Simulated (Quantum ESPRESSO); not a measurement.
# Neutral oxygen-vacancy hop in monoclinic HfO₂: barrier and diffusion length from one point on the path

When monoclinic hafnia is annealed, its oxygen vacancies can redistribute only if they hop often enough. The hop rate depends exponentially on the barrier, which normally requires a calculation of the whole migration path. We ask how much of the answer follows from the path length and the energy at one point on the flank, and how far a neutral vacancy would then travel in a ten-minute anneal at 1400 K.

## The sinusoidal profile

Let $x$ be the distance along the path and $\ell$ the path length between neighbouring minima. We assume that the minima are equal, that the hop repeats along a chain, and that the energy is symmetric about each minimum. With $E(0)=0$, the Fourier series is then

$$E(x)=\sum_{n\ge1}\frac{A_n}{2}\left[1-\cos\frac{2\pi n x}{\ell}\right]=\sum_{n\ge1}A_n\sin^2\frac{n\pi x}{\ell}.$$

The main approximation is to keep only $n=1$. The maximum lies at $\ell/2$, so $A_1$ is the barrier $E_b$, and one point $(x_1,E_1)$ fixes it:

$$E(x)=E_b\sin^2\frac{\pi x}{\ell},\qquad E_b^{\rm sin}=\frac{E_1}{\sin^2(\pi x_1/\ell)}.$$

## Two crossing parabolas

Alternatively, we draw a parabola through the same point, $E_1=\tfrac12kx_1^2$, and an equal one about the next minimum. They cross where

$$\tfrac12kx^2=\tfrac12k(x-\ell)^2\;\Rightarrow\;x=\frac{\ell}{2},\qquad E_b^{\rm par}=\frac{k\ell^2}{8},\qquad k=\frac{2E_1}{x_1^2}.$$

A real path rounds off this cusp. The crossing height is therefore an upper bound, provided that the energy beyond $x_1$ stays below the parabola. As a check, both formulas return $E_1$ when $x_1=\ell/2$.

## From barrier to rate and distance

Transition-state theory counts every forward crossing of the top as a hop. For a moving mass $M$ in thermal equilibrium,

$$\Gamma=\frac{\int_0^\infty v\,e^{-Mv^2/2k_BT}\,dv}{\int_{-\infty}^{\infty}e^{-Mv^2/2k_BT}\,dv}\;\frac{e^{-E_b/k_BT}}{\int_{\rm well}e^{-E(x)/k_BT}\,dx}.$$

The velocity integrals are $k_BT/M$ and $\sqrt{2\pi k_BT/M}$, with ratio $\sqrt{k_BT/2\pi M}$. For $E_b\gg k_BT$ the well is harmonic with curvature $\kappa$, and its integral is $\sqrt{2\pi k_BT/\kappa}$. Hence

$$\Gamma=\nu\,e^{-E_b/k_BT},\qquad \nu=\frac{1}{2\pi}\sqrt{\frac{\kappa}{M}}.$$

For the sinusoid,

$$\kappa=E''(0)=\frac{2\pi^2E_b}{\ell^2},\qquad \nu=\frac1\ell\sqrt{\frac{E_b}{2M}}.$$

Here the moving oxygen is assumed to carry all the mass.

On a chain, the vacancy hops left or right at rate $\Gamma$ each, over a distance $a$. Independent hops add their squares, so

$$\langle X^2\rangle=2\Gamma t\,a^2=2Dt,\qquad D=a^2\Gamma,\qquad L=\sqrt{2Dt}.$$

## The hop in hafnia

The path was computed with the PBEsol functional in a supercell of 48 host sites with one oxygen removed. The starting structure came from the Materials Project.

| quantity | symbol | value | unit | origin |
| --- | --- | --- | --- | --- |
| length of the path in configuration space (all atoms) | $\ell$ | 2.998 | Å | computed [1] |
| path length at an early image | $x_1$ | 0.7607 | Å | computed [1] |
| energy of that image above the minimum | $E_1$ | 1.265 | eV | computed [1] |
| distance jumped by the moving atom | $a$ | 2.528 | Å | computed [1] |
| mass of O | $M$ | 16 | u | tabulated atomic mass |
| temperature | $T$ | 1400 | K | chosen condition |
| anneal time | $t$ | 600 | s | chosen condition |

[1] Computed: Quantum ESPRESSO 7.5, Quantum ESPRESSO plane-wave DFT, PBEsol, GBRV 1.5 PBEsol potentials; nudged elastic band between two relaxed defect structures at fixed charge in a uniform background.

Constants: $e$ = 1.6022×10⁻¹⁹ C; $u$ = 1.6605×10⁻²⁷ kg; $k_B$ = 8.6173×10⁻⁵ eV/K.

The sinusoid, with its angle in radians, gives

$$\frac{\pi x_1}{\ell}=\frac{\pi\times0.7607}{2.998}=0.7971,$$

$$E_b^{\rm sin}=\frac{1.265\ \text{eV}}{\sin^2(0.7971)}=2.472\ \text{eV}.$$

The parabolas give

$$k=\frac{2\times1.265\ \text{eV}}{(0.7607\ \text{Å})^2}=4.372\ \text{eV/Å}^2,$$

$$E_b^{\rm par}=\frac{4.372\times2.998^2}{8}\ \text{eV}=4.912\ \text{eV}.$$

We continue with the sinusoid. Energy is converted to joules and mass to kilograms; one J/kg is one m²/s²:

$$\nu=\frac{1}{2.998\times10^{-10}\ \text{m}}\sqrt{\frac{2.472\times1.6022\times10^{-19}\ \text{J}}{2\times16\times1.6605\times10^{-27}\ \text{kg}}}$$

$$\nu=\frac{2730\ \text{m/s}}{2.998\times10^{-10}\ \text{m}}=9.11\times10^{12}\ \text{s}^{-1}.$$

The hop rate in one direction is

$$\Gamma=9.11\times10^{12}\ \text{s}^{-1}\times\exp\left(-\frac{2.472}{8.6173\times10^{-5}\times1400}\right)$$

$$\Gamma=9.11\times10^{12}\ \text{s}^{-1}\times e^{-20.49}=1.15\times10^{4}\ \text{s}^{-1}.$$

With $a=2.528\times10^{-8}$ cm,

$$D=(2.528\times10^{-8}\ \text{cm})^2\times1.15\times10^4\ \text{s}^{-1}=7.35\times10^{-12}\ \text{cm}^2/\text{s},$$

$$L=\sqrt{2\times7.35\times10^{-12}\times600}\ \text{cm}=9.39\times10^{-5}\ \text{cm}=939\ \text{nm}.$$

## What the comparison tests

The reference barrier is the climbing image of the same converged band. The reference rate uses that barrier in the same rate law, so it is not an independent test of the dynamics.

| quantity | estimate | reference | unit | estimate less reference |
| --- | --- | --- | --- | --- |
| barrier: sinusoid against the climbing image of the converged band | 2.472 | 2.665 (a) | eV | −0.19 (−7.2 %) |
| barrier: crossing parabolas against the climbing image | 4.912 | 2.665 (a) | eV | +2.25 (+84 %) |
| hop rate, against the same rate law with the climbing-image barrier and the frequency that it implies | 11500 | 2410 (a) | 1/s | +9090 (+377 %) |

(a) Full calculation, as in [1].

The sinusoid is 7.2 % low, but its input already holds much of the answer. The chosen image lies about a quarter of the way along the path and has climbed nearly half the barrier. Of the remaining climb, the sinusoid misses about one seventh.

Both energies come from one band, so the miss concerns the shape of the profile. On both flanks the computed energy lies below a sinusoid of the reference height, so the real top is sharper and the estimate comes out low.

The full calculation also shows that the two ends are equal in energy to within about 1 meV, but that the hump between them is lopsided. The highest image lies before the middle of the path, and the image on the far flank is lower than the one used here although it is further from its own minimum. No symmetric single hump passes through both. From the far flank, the same formula would give only about 1.9 eV, roughly 30 % too low. The close agreement found here therefore depends on which flank is used.

The parabolas do bound the reference from above, but too loosely to be useful for a rate. The sinusoid's small energy error also grows in the exponential: it is about 1.6 times $k_BT$, which makes the rate nearly five times too high. Since $L\propto\sqrt\Gamma$, the reference barrier would shorten the distance by a factor of about two, to roughly 0.4 µm.

## How far to trust the distance

The reference barrier has its own uncertainty. A semilocal functional and a small cell, sampled only at the zone centre, can plausibly shift it by a few tenths of an eV. At 1400 K, 0.3 eV changes the rate by a factor of about ten and the distance by about three.

The prefactor is less critical. The path length includes the motion of all atoms, and hafnium is roughly eleven times as heavy as oxygen. If hafnium accounted for a tenth of the squared motion near the minimum, the effective mass would double and $\nu$ would fall by about 30 %. Stiffer transverse modes at the saddle, included in Vineyard's formula, would lower the rate further.

The distance also presumes a connected chain of equal hops. In the real crystal, a slower connecting hop would limit transport, while an easier route would bypass this one. Positively charged vacancies are known to move much more easily in hafnia, so this result should not be applied to them. Nor is $D$ the tracer diffusion coefficient of oxygen, which also contains the vacancy fraction and a correlation factor.

## Rule of thumb

At a quarter of the path, doubling the energy estimates the barrier, while quadrupling it gives the crossing-parabola bound. On the near flank of this hop the first rule holds to within about a tenth, but the sinusoid does much worse from the far flank. It is safe only for a single, nearly symmetric hump between similar minima, which one point cannot confirm. It also needs a reliable path length; here both that length and the flank energy came from an already converged band. For a rate, the remaining energy error must still be compared with $k_BT$.

Wall times in the study that this comes from, which may hold more runs than are used here (PBEsol, cutoff 489.8 eV), all on 4 MPI ranks of AMD EPYC 7571, shared host:

| program | run | formula | atoms | k-mesh | runs | wall time |
| --- | --- | --- | --- | --- | --- | --- |
| Quantum ESPRESSO's pw.x | cell relaxation | HfO2 | 12 | 5×5×5 | 1 | 23 min |
| Quantum ESPRESSO's pw.x | relaxation of atoms | Hf16O31 | 47 | – | 2 | 12 to 15 min each |
| Quantum ESPRESSO's neb.x | nudged elastic band | Hf16O31 | 47 | – | 1 | 64 min |
